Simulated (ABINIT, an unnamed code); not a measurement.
# How the form of the self-energy moves the gap of BaO (Fm-3m), part 2 of 2

Aim: compare treatments of exchange, screening and correlation for the gap of BaO (Fm-3m).

ABINIT 10.8.3; PBE and many-body steps on it, plane waves. Known limits of the many-body steps: not at the basis limit; no spin-orbit coupling.

So far. Step 3 (Screening, 6×6×6 mesh, 228 bands, screening to 247.6 eV): Local fields lower ε∞ by 11 %. Step 4 (G0W0, Godby-Needs plasmon pole): The gap on the mesh goes from 1.94 eV to 3.01 eV, a correction of +1.07 eV.

The database entry behind the starting cell differs from later determinations by our own check (about 0.7 % short), so it need not match the best structure at ambient conditions.

### 5. G0W0, von der Linden-Horsch plasmon pole

Level of this step: G0W0 on PBE, plane waves, norm-conserving pseudopotentials (ABINIT).

Contents of run.abi:

```
acell 3*1.0 Angstrom
rprim 
  -0.000000000000 2.750000000000 2.750000000000
  2.750000000000 -0.000000000000 2.750000000000
  2.750000000000 2.750000000000 -0.000000000000
ntypat 2
znucl 56 8
natom 2
typat 1 2
xred 
  0.000000000000 0.000000000000 0.000000000000
  0.500000000000 0.500000000000 0.500000000000
pp_dirpath "pseudos"
pseudos "Ba.upf, O.upf"
ecut 36
ngkpt 6 6 6
nshiftk 1
shiftk 0 0 0
kptopt 1
chksymbreak 0
istwfk *1
occopt 1
irdwfk 1
optdriver 4
nband 228
gwcalctyp 0
ecutsigx 36
symsigma 1
nkptgw 2
kptgw 
  0.5000000000 0.5000000000 0.0000000000
  0.0000000000 0.0000000000 0.0000000000
bdgw 
  6 10
  6 12
ecuteps 9.1
irdscr 1
ppmodel 3
indata_prefix "in"
outdata_prefix "out"
tmpdata_prefix "tmp"
```

On the command line:

```sh
$ OMP_NUM_THREADS=1 mpirun -n 8 abinit run.abi > log
```

The log of the run:

```text
.Version 10.8.3 of ABINIT. v10.8.2 released Aug 2026.

 Symmetries : space group Fm -3 m (#225); Bravais cF (face-center cubic)
[... echo of the input left out ...]
== DATASET  1 ==================================================================
-   mpi_nproc: 8, omp_nthreads: 1 (-1 if OMP is not activated)

--- !DatasetInfo
iteration_state: {dtset: 1, }
dimensions: {natom: 2, nkpt: 16, mband: 228, nsppol: 1, nspinor: 1, nspden: 1, mpw: 2914, }
cutoff_energies: {ecut:  36.0, pawecutdg:  -1.0, }
electrons: {nelect:   1.60000000E+01, charge:   0.00000000E+00, occopt:   1.00000000E+00, tsmear:   1.00000000E-02, }

 SIGMA: Calculation of the GW corrections

 Based on a program developped by R.W. Godby, V. Olevano, G. Onida, and L. Reining.
 Incorporated in ABINIT by V. Olevano, G.-M. Rignanese, and M. Torrent.
.Using double precision arithmetic ; gwpc =  8

[... cell and pseudopotentials left out ...]
--------------------------------------------------------------------------------

 ==== K-mesh for the wavefunctions ====
 Number of points in the irreducible wedge :    16
[... list of points left out ...]
 Together with 48 symmetry operations and time-reversal symmetry
 yields   216 points in the full Brillouin Zone.

 ==== Q-mesh for screening function ====
 Number of points in the irreducible wedge :    16
[... list of points left out ...]
 Together with 48 symmetry operations and time-reversal symmetry
 yields   216 points in the full Brillouin Zone.

 vcoul_init : cutoff-mode = AUXILIARY_FUNCTION
 q-points for optical limit:   1
     1)      0.000010    0.000020    0.000030
 setmesh: FFT mesh size selected  =    40x   40x   40
          total number of points  =        64000

 Number of electrons calculated from density =   16.0000; Expected =   16.0000
[...]
number of omega for Sigma on real axis              0
 max omega for Sigma on real axis  [eV]           0.00
 zcut for avoiding poles [eV]                     0.10

 EPSILON^-1 parameters (SCR file):
 dimension of the eps^-1 matrix on file            339
 dimension of the eps^-1 matrix used               339
 number of plane-waves for wavefunctions          2891
 number of bands                                   228
 number of q-points in IBZ                          16
 number of frequencies                               2
 number of real frequencies                          1
 number of imag frequencies                          1

 matrix elements of self-energy operator (all in [eV])

 Perturbative Calculation

--- !SelfEnergy_ee
iteration_state: {dtset: 1, }
kpoint     : [   0.500,    0.500,    0.000, ]
spin       : 1
KS_gap     :    1.938
QP_gap     :    3.050
Delta_QP_KS:    1.112
data: !SigmaeeData |
     Band     E0 <VxcDFT>   SigX SigC(E0)      Z dSigC/dE  Sig(E)    E-E0       E
        6   5.561 -18.624 -23.592   3.541   0.841  -0.189 -19.824  -1.200   4.361
        7   5.561 -18.624 -23.592   3.541   0.841  -0.189 -19.824  -1.200   4.361
        8   5.775 -18.633 -23.439   3.385   0.842  -0.187 -19.830  -1.197   4.578
[...]
--- !SelfEnergy_ee
iteration_state: {dtset: 1, }
kpoint     : [   0.000,    0.000,    0.000, ]
spin       : 1
KS_gap     :    4.097
QP_gap     :    5.263
Delta_QP_KS:    1.166
data: !SigmaeeData |
     Band     E0 <VxcDFT>   SigX SigC(E0)      Z dSigC/dE  Sig(E)    E-E0       E
[...]
11  10.476  -9.827  -4.987  -4.580   0.886  -0.128  -9.597   0.230  10.706
       12  10.476  -9.827  -4.987  -4.580   0.886  -0.128  -9.597   0.230  10.706

== END DATASET(S) ==============================================================
================================================================================

 -outvars: echo values of variables after computation  --------
           etotal      0.0000000000E+00
            nband         228
             nkpt          16
          spgroup         225
 [... the other variables as echoed above ...]

 Calculation completed.
```

This step gave:

```yaml
g0w0_gap_on_the_points_computed: 3.05 eV
starting_gap_on_the_mesh: 1.938 eV
k_of_the_valence_top: 0.5, 0.5, 0
k_of_the_conduction_bottom: 0.5, 0.5, 0
z_at_the_valence_top: 0.842
z_at_the_conduction_bottom: 0.891
least_direct_g0w0_gap_on_the_computed_points: 3.05 eV
```

Against G0W0 in ABINIT (6×6×6 mesh, 228 bands, screening to 247.6 eV, Godby-Needs plasmon pole), the gap moves by +0.038 eV.

### 6. G0W0, Engel-Farid plasmon pole

Changes to run.abi since step 5:

```diff
@@ -37,3 +37,3 @@
 irdscr 1
-ppmodel 3
+ppmodel 4
 indata_prefix "in"
```

The log of the run:

```text
.Version 10.8.3 of ABINIT. v10.8.2 released Aug 2026.

 Symmetries : space group Fm -3 m (#225); Bravais cF (face-center cubic)
[... echo of the input left out ...]
== DATASET  1 ==================================================================
-   mpi_nproc: 8, omp_nthreads: 1 (-1 if OMP is not activated)

--- !DatasetInfo
iteration_state: {dtset: 1, }
dimensions: {natom: 2, nkpt: 16, mband: 228, nsppol: 1, nspinor: 1, nspden: 1, mpw: 2914, }
cutoff_energies: {ecut:  36.0, pawecutdg:  -1.0, }
[...]
Band     E0 <VxcDFT>   SigX SigC(E0)      Z dSigC/dE  Sig(E)    E-E0       E
[...]
11  10.476  -9.827  -4.987  -4.327   0.847  -0.181  -9.393   0.434  10.910
       12  10.476  -9.827  -4.987  -4.327   0.847  -0.181  -9.393   0.434  10.910

== END DATASET(S) ==============================================================
================================================================================

 -outvars: echo values of variables after computation  --------
           etotal      0.0000000000E+00
            nband         228
             nkpt          16
          spgroup         225
 [... the other variables as echoed above ...]

 Calculation completed.
```

This step gave:

- G0W0 gap on the points computed: 3.174 eV
- starting gap on the mesh: 1.938 eV
- k of the valence top: 0.5, 0.5, 0
- k of the conduction bottom: 0.5, 0.5, 0
- least direct G0W0 gap on the computed points: 3.174 eV

Against G0W0 in ABINIT (6×6×6 mesh, 228 bands, screening to 247.6 eV, Godby-Needs plasmon pole), the gap moves by +0.162 eV.

### 7. The runs together

```
                                     run   mesh  bands  screening cutoff (eV)  DFT gap (eV)  gap on the mesh (eV)  direct (eV)  ε∞ used
          G0W0, Godby-Needs plasmon pole  6×6×6    228                  247.6         1.938                 3.012        3.012     4.01
G0W0, von der Linden-Horsch plasmon pole  6×6×6    228                  247.6         1.938                 3.050        3.050     4.01
          G0W0, Engel-Farid plasmon pole  6×6×6    228                  247.6         1.938                 3.174        3.174     4.01
```

### 8. Results

| Property | Result |
| --- | --- |
| G0W0, Godby-Needs plasmon pole | 3.012 eV |
| G0W0, von der Linden-Horsch plasmon pole | 3.050 eV |
| G0W0, Engel-Farid plasmon pole | 3.174 eV |
| known limits | not at the basis limit; no spin-orbit coupling |

**Reading.** G0W0, von der Linden-Horsch plasmon pole: +0.038 eV against G0W0, Godby-Needs plasmon pole. G0W0, Engel-Farid plasmon pole: +0.162 eV against G0W0, Godby-Needs plasmon pole. Bands and cutoff are finite, so the gap is not at the basis limit. The miss can reach some tenths of an eV and take either sign; the mesh is an error of its own. In the G0W0 runs levels were corrected at 2 k points alone, so a gap called «on the mesh» is the least over those, and an edge elsewhere would be missed. The many-body steps are scalar-relativistic: spin-orbit coupling is not in them.

[Paths, hosts, dates, memory and timing lines, banners, echoed tables and standing remarks are left out of the program output.]

[Logs are printed without paths, hosts, clocks, repeated set-up lines and the standing remarks that a program may print on its own settings, such as how far it seeks lower states.]

[Runs of the session that timed out or met a known fault of the program may be left out.]

[Hosts, paths, dates, database ids (printed as entryN), source tags and the programs' standing remarks are cut or masked in the printed files.]

[G0W0 gaps are taken among the corrected bands and points alone; a level outside them can change the order at an edge.]

[Where the unnamed code stands beside ABINIT at settings called matched, ABINIT's density can come from a denser mesh and the files from another edition; pairs whose starting gaps differed by over 0.03 eV were left out, so agreement reads better than it is.]
